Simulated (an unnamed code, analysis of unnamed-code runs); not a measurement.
**Does N_O go to the (001) surface of La2O3?**

How does the energy of N_O change with depth under the (001) face of La2O3? Model: a cell of 90 host atoms with 1 O taken out and 1 N put in, a symmetric slab with vacuum.

Main program and level: unnamed code; plane-wave PAW DFT, PBE; a slab with vacuum, neutral defects.

## (1) Set-up

The cell holds 90 atoms: 36 La, 53 O and 1 N. Cell: a = 11.792 Å, b = 11.792 Å, c = 23.000 Å, α = 90.0°, β = 90.0°, γ = 120.0°. It derives from La2O3 (space group P-3m1), repeated 3×3×1. Vacuum lies along c. Nearest the centre at fractional (0.445, 0.556, 0.728): N48 at 0.00 Å, La44 at 2.35 Å, La14 at 2.35 Å, La54 at 2.35 Å, O50 at 3.13 Å, O90 at 3.13 Å, O60 at 3.14 Å, La43 at 3.69 Å.

Coordinates:

```xyz
90
Lattice="11.7923 0.0000 0.0000 -5.8962 10.2125 0.0000 0.0000 0.0000 23.0000" Properties=species:S:1:pos:R:3
La    0.0064    2.2683    6.8647
La    1.9712    1.1343    9.9306
La    0.0046    2.2704   13.0637
La    1.9679    1.1370   16.1258
O     0.0059    2.2688   10.5958
O     1.9721    1.1344    6.2414
O     0.0085   -0.0001    8.4034
O     0.0048    2.2695   16.7512
O     1.9714    1.1347   12.4013
O     0.0019    0.0054   14.5886
La   -1.9560    5.6708    6.8660
La    0.0053    4.5386    9.9295
La   -1.9615    5.6745   13.0622
La    0.0063    4.5385   16.1279
O    -1.9615    5.6733   10.5917
O     0.0062    4.5369    6.2402
O    -1.9562    3.4027    8.4033
O    -1.9592    5.6739   16.7480
O     0.0046    4.5400   12.3969
O    -1.9595    3.4052   14.5864
La   -3.9284    9.0787    6.8653
La   -1.9622    7.9438    9.9276
La   -3.9238    9.0774   13.0644
La   -1.9568    7.9429   16.1256
O    -3.9259    9.0785   10.5984
O    -1.9602    7.9420    6.2508
O    -3.9348    6.8120    8.4118
O    -3.9256    9.0780   16.7397
O    -1.9596    7.9431   12.3942
O    -3.9193    6.8055   14.5814
La    3.9337    2.2712    6.8656
La    5.9012    1.1352    9.9270
La    3.9387    2.2676   13.0635
La    5.9018    1.1341   16.1261
O     3.9365    2.2689   10.5972
O     5.9014    1.1352    6.2521
O     3.9327   -0.0006    8.4101
O     3.9346    2.2698   16.7439
O     5.9028    1.1329   12.3937
O     3.9434   -0.0024   14.5827
La    1.9687    5.6736    6.8658
La    3.9376    4.5380    9.9304
La    1.9698    5.6747   13.0627
La    3.9339    4.5390   16.1246
O     1.9719    5.6728   10.5942
O     3.9358    4.5393    6.2459
O     1.9710    3.4008    8.4054
N     1.9713    5.6738   16.7483
O     3.9351    4.5377   12.4020
O     1.9646    3.4048   14.5908
La    0.0041    9.0775    6.8682
La    1.9729    7.9424    9.9284
La    0.0048    9.0770   13.0607
La    1.9721    7.9442   16.1267
O     0.0054    9.0762   10.5896
O     1.9692    7.9434    6.2468
O     0.0076    6.8001    8.4024
O     0.0064    9.0778   16.7495
O     1.9707    7.9429   12.3941
O     0.0047    6.8114   14.5851
La    7.8695    2.2693    6.8669
La    9.8326    1.1351    9.9294
La    7.8657    2.2697   13.0618
La    9.8335    1.1341   16.1266
O     7.8673    2.2702   10.5930
O     9.8322    1.1350    6.2428
O     7.8721    0.0004    8.4061
O     7.8675    2.2699   16.7453
O     9.8313    1.1354   12.3976
O     7.8678   -0.0035   14.5877
La    5.9002    5.6764    6.8656
La    7.8637    4.5403    9.9281
La    5.9020    5.6731   13.0648
La    7.8700    4.5381   16.1246
O     5.9002    5.6742   10.6009
O     7.8675    4.5393    6.2508
O     5.8990    3.4082    8.4132
O     5.9014    5.6738   16.7388
O     7.8660    4.5382   12.3976
O     5.9027    3.3977   14.5832
La    3.9351    9.0787    6.8652
La    5.9027    7.9423    9.9305
La    3.9348    9.0783   13.0627
La    5.9007    7.9442   16.1240
O     3.9372    9.0782   10.5952
O     5.8998    7.9438    6.2418
O     3.9392    6.8091    8.4076
O     3.9388    9.0776   16.7490
O     5.9018    7.9434   12.4030
O     3.9304    6.8114   14.5864
```

The cell's shortest repeat is 11.8 Å.

## (2) The clean slab

The slab is cut stoichiometric, symmetric and without a dipole, at the in-plane lattice of the database's bulk structure, and all its atoms relax. Miller indices refer to pymatgen's conventional standard cell, whose axes can be ordered otherwise than in the space-group symbol.

Input file slab/input.yaml:

```yaml
crystal:
  lattice:
    - [3.930778, 0.0, 0.0]
    - [-1.965389, 3.404154, 0.0]
    - [0.0, 0.0, 23.0]
  atoms:
    - { symbol: La, position: [0.3333333, 0.6666667, 0.3016975] }
    - { symbol: La, position: [0.6666667, 0.3333333, 0.4325654] }
    - { symbol: La, position: [0.3333333, 0.6666667, 0.5674346] }
    - { symbol: La, position: [0.6666667, 0.3333333, 0.6983025] }
    - { symbol: O, position: [0.3333333, 0.6666667, 0.4612314] }
    - { symbol: O, position: [0.6666667, 0.3333333, 0.2730315] }
    - { symbol: O, position: [0.0, 0.0, 0.3671314] }
    - { symbol: O, position: [0.3333333, 0.6666667, 0.7269685] }
    - { symbol: O, position: [0.6666667, 0.3333333, 0.5387686] }
    - { symbol: O, position: [0.0, 0.0, 0.6328686] }
basis:
  ecutwfc: 420
  xc_grid: 2
hamiltonian:
  xc: pbe
  pseudopotentials: { kind: paw, paw: { folder: soft_1 } }
kpoints:
  mp_grid: { grid: [3, 3, 1] }
scf:
  occupations: { method: fermi_dirac, width: 0.01 }
  max_iter: 100
relax:
  f_tol: 0.01
  max_steps: 100
  random_displacement: { amplitude: 0.03, seed: 3380 }
output:
  forces: true
  eigenvalues: true
```

On the command line:

```bash
$ dft run input.yaml --threads 32 --pin off --max-ram 84787MiB --backend cuda --events-out ev --progress --plain --runs-dir out --max-vram 78GiB
```

Numbers of over 12 decimals in the logs are rounded to 6 here.

The log of the run:

```text
[...]
Engine: dft, aarch64-unknown-linux-gnu
[...]
Pseudopotential: La, paw, valence charge 11, recommended cutoff 420 eV (normal), soft_1/La.paw
Pseudopotential: O, paw, valence charge 6, recommended cutoff 420 eV (normal), soft_1/O.paw
Functional definition: PBE
[...]
Crystal: 10 atoms, lattice volume = 307.762 Å³
Basis set: ecut = 420 eV, 6077 PW (Γ), exchange–correlation on 54×54×320 points (8 copies of the dense FFT grid, shifted against one another)
Bands: 50, of which v1, the nominal top of the filled ones, is band 40 counted from 1 (39 counted from 0)
[...]
k-points: 5 of 9 (time reversal used)
[...]
Functional: x = pbe(κ = 0.804, μ = 0.219515), c = pbe(β = 0.066725)
SCF iter   1: F=—  HF=-28437.715854 eV  |F-HF|=—  |Δ(HF+E_count)|=         —  Δρ=1.19e-1  dr2=5.32e1  ethr=3.10e-3  ⟨swp⟩=7.8  Hψ=1214  notcnv=0  defer=3
[...]
SCF iter   5: F=-28423.964333 eV  HF=-28423.964333 eV  |F-HF|=6.89e-9  |Δ(HF+E_count)|=   2.60e-8  Δρ=2.70e-6  dr2=2.27e-8  ethr=1.25e-10  ⟨swp⟩=13.8  Hψ=1296  notcnv=0
SCF 5 converged in 5 iterations: F = -28423.964333 eV  dr2 = 2.27e-8
relax step   5: F+E_penalty+E_count = -28423.96433291 eV  Δ(F+E_penalty+E_count) = -3.092e-5 eV  max|allowed force component| = 6.059e-3 eV/Å  Δτ_max = 0.0014 Å  (5 SCF iters, accepted)
SCF converged after 5 iterations
Free energy (F): -28423.964333 eV
[...]
Fermi energy:    4.507481 eV
--- Per-component energies (eV) ---
[...]
--- Forces (eV/Å), atoms counted from 1 ---
[...]
--- Band table (eV; the first three rows and the last of 5) ---
[...]
--- Relaxed structure (5 steps of the walk, 4 accepted, 0 SCFs on fresh bases) ---
[...]
```

Elapsed: 2.7 s, on 1 × NVIDIA GB200 with 32 threads of Arm Neoverse V2, shared host; peak memory 1.1 GiB; 9.7 s of CPU time.

The steps of the relaxation:

```csv
step,energy less that of the first step (eV),largest force component (eV/Å)
1,0.0000,0.5953
2,0.1077,1.2113
3,-0.0460,0.0405
4,-0.0466,0.0132
5,-0.0467,0.0061
```

Relaxation step 2 was tried and not accepted.

The atoms that moved most (Å, from the sites as typed, ahead of the random displacement, the mean shift of all atoms taken out):

```csv
atom,dx,dy,dz,length
La1,0.000,0.000,-0.071,0.071
La4,0.000,0.000,0.071,0.071
O10,0.000,0.000,0.034,0.034
O7,0.000,0.000,-0.034,0.034
O8,0.000,0.000,0.032,0.032
O6,0.000,0.000,-0.032,0.032
La2,0.000,0.000,-0.016,0.016
La3,0.000,0.000,0.016,0.016
```

With the common shift taken out, atoms move by up to 0.07 Å from the bulk-cut sites, and by up to 0.07 Å along the normal.

On a dense mesh the slab's energy differs by 1 meV an atom, so the sampling is kept; the layers are compared at one sampling, where most of this error should cancel, which was not tested.

## (3) Does the supercell reconstruct?

The clean supercell is relaxed from displaced atoms, since a reconstruction that only the larger cell allows would otherwise be counted to the defect.

Input file pristine.relax/input.yaml:

```yaml
crystal:
  lattice:
    - [11.792334, 0.0, 0.0]
    - [-5.896167, 10.212462, 0.0]
    - [0.0, 0.0, 23.0]
  atoms:
    - { symbol: La, position: [0.1115656, 0.22221652, 0.29843033] }
    - { symbol: La, position: [0.22267736, 0.11110716, 0.43170501] }
    - { symbol: La, position: [0.11156542, 0.22221886, 0.56795807] }
    - { symbol: La, position: [0.2226767, 0.11110505, 0.70123317] }
[... 80 atom lines left out ...]
    - { symbol: O, position: [0.77823296, 0.88888603, 0.46069566] }
    - { symbol: O, position: [0.88934348, 0.7777749, 0.27148053] }
    - { symbol: O, position: [0.66712198, 0.66666499, 0.36549312] }
    - { symbol: O, position: [0.778234, 0.88888502, 0.72818393] }
    - { symbol: O, position: [0.8893437, 0.7777755, 0.53896735] }
    - { symbol: O, position: [0.6671227, 0.66666318, 0.63417063] }
basis:
  ecutwfc: 420
  xc_grid: 2
hamiltonian:
  xc: pbe
  pseudopotentials: { kind: paw, paw: { folder: soft_1 } }
kpoints:
  mp_grid: { grid: [1, 1, 1] }
scf:
  occupations: { method: fermi_dirac, width: 0.01 }
  max_iter: 80
output:
  forces: true
relax:
  f_tol: 0.015
  max_steps: 80
  random_displacement: { amplitude: 0.05, seed: 3389 }
```

The log of the run:

```text
[...]
Crystal: 90 atoms, lattice volume = 2769.862 Å³
Basis set: ecut = 420 eV, 54077 PW (Γ), exchange–correlation on 160×160×320 points (8 copies of the dense FFT grid, shifted against one another)
Bands: 450, of which v1, the nominal top of the filled ones, is band 360 counted from 1 (359 counted from 0)
[...]
k-points: 1
[...]
SCF iter   7: F=-255812.860343 eV  HF=-255812.860293 eV  |F-HF|=5.01e-5  |Δ(HF+E_count)|=   4.99e-5  Δρ=4.87e-5  dr2=6.43e-5  ethr=8.95e-9  ⟨swp⟩=4.0  Hψ=1879  notcnv=0
SCF 2 converged in 7 iterations: F = -255812.860343 eV  dr2 = 6.43e-5
[...]
SCF 3 converged in 11 iterations: F = -255815.667471 eV  dr2 = 1.99e-8
[...]
SCF 5 converged in 3 iterations: F = -255815.678567 eV  dr2 = 7.41e-9
relax step   5: F+E_penalty+E_count = -255815.67856714 eV  Δ(F+E_penalty+E_count) = -1.106e-9 eV  max|allowed force component| = 1.319e-2 eV/Å  Δτ_max = 0.0000 Å  (3 SCF iters, accepted)
SCF converged after 3 iterations
[...]
```

Wall time 4.5 s (1 × NVIDIA GB200 with 32 threads); peak memory 1.4 GiB.

Atoms end at most 0.01 Å from the small cell's positions, so the small cell's structure is at least a local minimum.

## (4) The defect, layer by layer

Each layer's defect is relaxed from random displacements. Layer 1 is shown in full.

Input file layer1_M1.relax/input.yaml:

```yaml
crystal:
  lattice:
    - [11.792334, 0.0, 0.0]
    - [-5.896167, 10.212462, 0.0]
    - [0.0, 0.0, 23.0]
  atoms:
    - { symbol: La, position: [0.11160086, 0.22210891, 0.29846351] }
    - { symbol: La, position: [0.22269269, 0.11106724, 0.43176306] }
    - { symbol: La, position: [0.11154634, 0.22231544, 0.56798677] }
    - { symbol: La, position: [0.2225438, 0.11133101, 0.70112118] }
    - { symbol: O, position: [0.11158277, 0.22215868, 0.46068519] }
    - { symbol: O, position: [0.22277409, 0.1110848, 0.27136553] }
    - { symbol: O, position: [0.00071522, -1.457e-05, 0.3653643] }
    - { symbol: O, position: [0.11151782, 0.22222824, 0.72831477] }
    - { symbol: O, position: [0.22272852, 0.1111101, 0.53918729] }
    - { symbol: O, position: [0.00042581, 0.00053191, 0.63428586] }
    - { symbol: La, position: [0.11176462, 0.55527847, 0.29852057] }
    - { symbol: La, position: [0.22266439, 0.44442238, 0.43171882] }
    - { symbol: La, position: [0.11147914, 0.55564022, 0.56792342] }
    - { symbol: La, position: [0.22273907, 0.44440607, 0.70121493] }
    - { symbol: O, position: [0.11142666, 0.55553112, 0.46050934] }
    - { symbol: O, position: [0.22265428, 0.44425419, 0.27131444] }
    - { symbol: O, position: [0.00071176, 0.33319403, 0.36535942] }
    - { symbol: O, position: [0.1116516, 0.55558564, 0.72817395] }
    - { symbol: O, position: [0.22266281, 0.44455349, 0.53899477] }
    - { symbol: O, position: [0.00055108, 0.33343411, 0.63419172] }
    - { symbol: La, position: [0.11135824, 0.88897806, 0.29849051] }
    - { symbol: La, position: [0.22252986, 0.77785727, 0.43163659] }
    - { symbol: La, position: [0.11169095, 0.88885664, 0.56801705] }
    - { symbol: La, position: [0.22294237, 0.77776813, 0.70111188] }
    - { symbol: O, position: [0.11156167, 0.88896283, 0.46080013] }
    - { symbol: O, position: [0.2226117, 0.7776759, 0.27177582] }
    - { symbol: O, position: [-0.00015956, 0.66703299, 0.36573195] }
    - { symbol: O, position: [0.11156687, 0.88891465, 0.72781446] }
    - { symbol: O, position: [0.22271481, 0.77778816, 0.53887829] }
    - { symbol: O, position: [0.00083595, 0.66639338, 0.63397273] }
    - { symbol: La, position: [0.44477454, 0.22239099, 0.2985026] }
    - { symbol: La, position: [0.55600718, 0.11116212, 0.43160724] }
    - { symbol: La, position: [0.44502074, 0.22203821, 0.5679803] }
    - { symbol: La, position: [0.55600571, 0.11105303, 0.70113369] }
    - { symbol: O, position: [0.44490568, 0.2221711, 0.46074706] }
    - { symbol: O, position: [0.55602067, 0.11115463, 0.27183192] }
    - { symbol: O, position: [0.33346467, -5.514e-05, 0.36565832] }
    - { symbol: O, position: [0.44478874, 0.22225752, 0.72799635] }
    - { symbol: O, position: [0.55602851, 0.11093437, 0.53885645] }
    - { symbol: O, position: [0.33428869, -0.00023462, 0.6340326] }
    - { symbol: La, position: [0.44472974, 0.55555726, 0.29851494] }
    - { symbol: La, position: [0.55609385, 0.44435915, 0.43175529] }
    - { symbol: La, position: [0.44487195, 0.55566342, 0.56794437] }
    - { symbol: La, position: [0.5558205, 0.44445262, 0.70106806] }
    - { symbol: O, position: [0.44495722, 0.55547394, 0.46061832] }
    - { symbol: O, position: [0.5560036, 0.44448702, 0.2715621] }
    - { symbol: O, position: [0.33364912, 0.33300618, 0.36545088] }
    - { symbol: "N", position: [0.44495539, 0.55557656, 0.72818864] }
    - { symbol: O, position: [0.55586773, 0.4443291, 0.5392154] }
    - { symbol: O, position: [0.3333008, 0.33340112, 0.63438217] }
    - { symbol: La, position: [0.44478542, 0.88886876, 0.2986168] }
    - { symbol: La, position: [0.55616208, 0.7777171, 0.43166988] }
    - { symbol: La, position: [0.44481231, 0.88881349, 0.56785619] }
    - { symbol: La, position: [0.55618486, 0.77789731, 0.70116072] }
    - { symbol: O, position: [0.44482889, 0.88873644, 0.4604168] }
    - { symbol: O, position: [0.55589223, 0.77781126, 0.27159866] }
    - { symbol: O, position: [0.33357878, 0.66586175, 0.36532386] }
    - { symbol: O, position: [0.44498552, 0.88889042, 0.7282401] }
    - { symbol: O, position: [0.55599928, 0.77776286, 0.53887336] }
    - { symbol: O, position: [0.33388158, 0.66697268, 0.63413388] }
    - { symbol: La, position: [0.7784397, 0.22220709, 0.29856208] }
    - { symbol: La, position: [0.88938718, 0.11115318, 0.43171413] }
    - { symbol: La, position: [0.77814184, 0.22224639, 0.56790236] }
    - { symbol: La, position: [0.88941139, 0.11104771, 0.70115447] }
    - { symbol: O, position: [0.77830677, 0.22229944, 0.46056721] }
    - { symbol: O, position: [0.88934827, 0.11113489, 0.27142628] }
    - { symbol: O, position: [0.6675813, 3.92e-05, 0.36548347] }
    - { symbol: O, position: [0.77830631, 0.22226316, 0.72805513] }
    - { symbol: O, position: [0.88929529, 0.1111794, 0.53902822] }
    - { symbol: O, position: [0.66702423, -0.00033959, 0.63424777] }
    - { symbol: La, position: [0.7782579, 0.55583492, 0.29850635] }
    - { symbol: La, position: [0.88914572, 0.44458649, 0.43165472] }
    - { symbol: La, position: [0.77825038, 0.55550489, 0.56803631] }
    - { symbol: La, position: [0.88956608, 0.44436905, 0.70106906] }
    - { symbol: O, position: [0.77815198, 0.55561282, 0.46091016] }
    - { symbol: O, position: [0.88941412, 0.44448276, 0.27177542] }
    - { symbol: O, position: [0.66710127, 0.33373013, 0.36579284] }
    - { symbol: O, position: [0.77823033, 0.55557562, 0.72777247] }
    - { symbol: O, position: [0.88923506, 0.44437694, 0.53902798] }
    - { symbol: O, position: [0.66690253, 0.33269657, 0.63405192] }
    - { symbol: La, position: [0.77819442, 0.88898683, 0.29848528] }
    - { symbol: La, position: [0.88940944, 0.77771115, 0.43176053] }
    - { symbol: La, position: [0.77814139, 0.88894018, 0.56794491] }
    - { symbol: La, position: [0.8893314, 0.77788822, 0.70104513] }
    - { symbol: O, position: [0.77834855, 0.88893433, 0.46066157] }
    - { symbol: O, position: [0.88923779, 0.77785394, 0.27138267] }
    - { symbol: O, position: [0.66741646, 0.66674068, 0.36554678] }
    - { symbol: O, position: [0.77845224, 0.88887012, 0.72821587] }
    - { symbol: O, position: [0.88938904, 0.77781714, 0.53926189] }
    - { symbol: O, position: [0.66678471, 0.66697106, 0.63419194] }
basis:
  ecutwfc: 420
  xc_grid: 2
hamiltonian:
  xc: pbe
  pseudopotentials: { kind: paw, paw: { folder: soft_1 } }
kpoints:
  mp_grid: { grid: [1, 1, 1] }
magnetization:
  spin_polarized: true
  initial_magnetization: 1
  spin_locking: { lock_magnetization: hard }
scf:
  occupations: { method: fermi_dirac, width: 0.01 }
  max_iter: 80
output:
  forces: true
relax:
  f_tol: 0.03
  max_steps: 90
  random_displacement: { amplitude: 0.05, seed: 3381 }
```

The log of the run:

```text
[... repeated set-up lines and file paths are left out, and long positions are rounded to six places ...]
[...]
Crystal: 90 atoms, lattice volume = 2769.862 Å³
Basis set: ecut = 420 eV, 54077 PW (Γ), exchange–correlation on 160×160×320 points (8 copies of the dense FFT grid, shifted against one another)
[...]
relax step   1: F+E_penalty+E_count = -255628.24367421 eV  Δ(F+E_penalty+E_count) = +0.000e0 eV  max|allowed force component| = 8.250e-1 eV/Å  Δτ_max = 0.0000 Å  (24 SCF iters, dr2 threshold 2.25e-5 e [...]
[...]
relax step   9: F+E_penalty+E_count = -255629.12868509 eV  Δ(F+E_penalty+E_count) = -3.858e-3 eV  max|allowed force component| = 1.418e-1 eV/Å  Δτ_max = 0.1127 Å  (13 SCF iters, dr2 threshold 1.57e-6  [...]
[...]
relax step  13: F+E_penalty+E_count = -255629.13584025 eV  Δ(F+E_penalty+E_count) = -6.628e-4 eV  max|allowed force component| = 1.805e-2 eV/Å  Δτ_max = 0.0356 Å  (11 SCF iters, accepted)
[...]
```

Run time: 22 s. Hardware: 1 × NVIDIA GB200 with 32 threads; peak memory 1.7 GiB; 83 s of CPU time.

Relaxation path:

```csv
step,energy less that of the first step (eV),largest force component (eV/Å)
1,0.0000,0.8250
2,1.9178,2.8660
3,-0.7273,0.2848
4,-0.7999,0.3142
5,-0.8415,0.1971
6,-0.8573,0.1339
7,-0.8678,0.0699
8,-0.8812,0.0759
9,-0.8850,0.1418
10,-0.8887,0.0307
11,-0.8902,0.0233
12,-0.8915,0.0118
13,-0.8922,0.0180
```

Relaxation step 2 was tried and not accepted.

The atoms that moved most (Å, from the sites as typed, ahead of the random displacement, the mean shift of all atoms taken out):

```csv
atom,dx,dy,dz,length
N48,0.000,0.044,-0.288,0.292
O90,0.228,0.109,-0.058,0.260
O60,-0.220,0.105,-0.059,0.251
O70,0.001,-0.125,0.099,0.160
O50,0.006,-0.155,-0.029,0.157
La14,-0.127,-0.043,-0.025,0.136
La44,0.127,-0.043,-0.022,0.136
O89,0.036,0.026,-0.084,0.095
```

Neighbours of N48 at the end:

```csv
atom,distance (Å)
La54,2.321
La44,2.447
La14,2.449
O50,3.113
O60,3.155
O90,3.156
La43,3.327
O58,3.910
O88,3.911
```

All relaxations:

```csv
layer,depth (Å),moment (μB),outcome,structures computed,largest displacement from the input (Å),time
1,0.00,1,converged,13,0.29,22 s
2,2.16,1,converged,7,0.03,13 s
3,4.35,1,converged,24,1.05,39 s
```

The relaxation ends 9.9 meV an atom lower than the displaced start, with a largest force component of 0.018 eV/Å.

(Part 1 of 2 ends here.)

[Logs are printed without paths, hosts, clocks, repeated set-up lines and the standing remarks that a program may print on its own settings, such as how far it seeks lower states.]

[Hosts, paths, dates, database ids (printed as entryN), source tags and the programs' standing remarks are cut or masked in the printed files.]

[Maps of the electrostatic potential energy from the unnamed code leave out the sawtooth potential of an applied field or a dipole correction, so their vacuum need not be flat.]
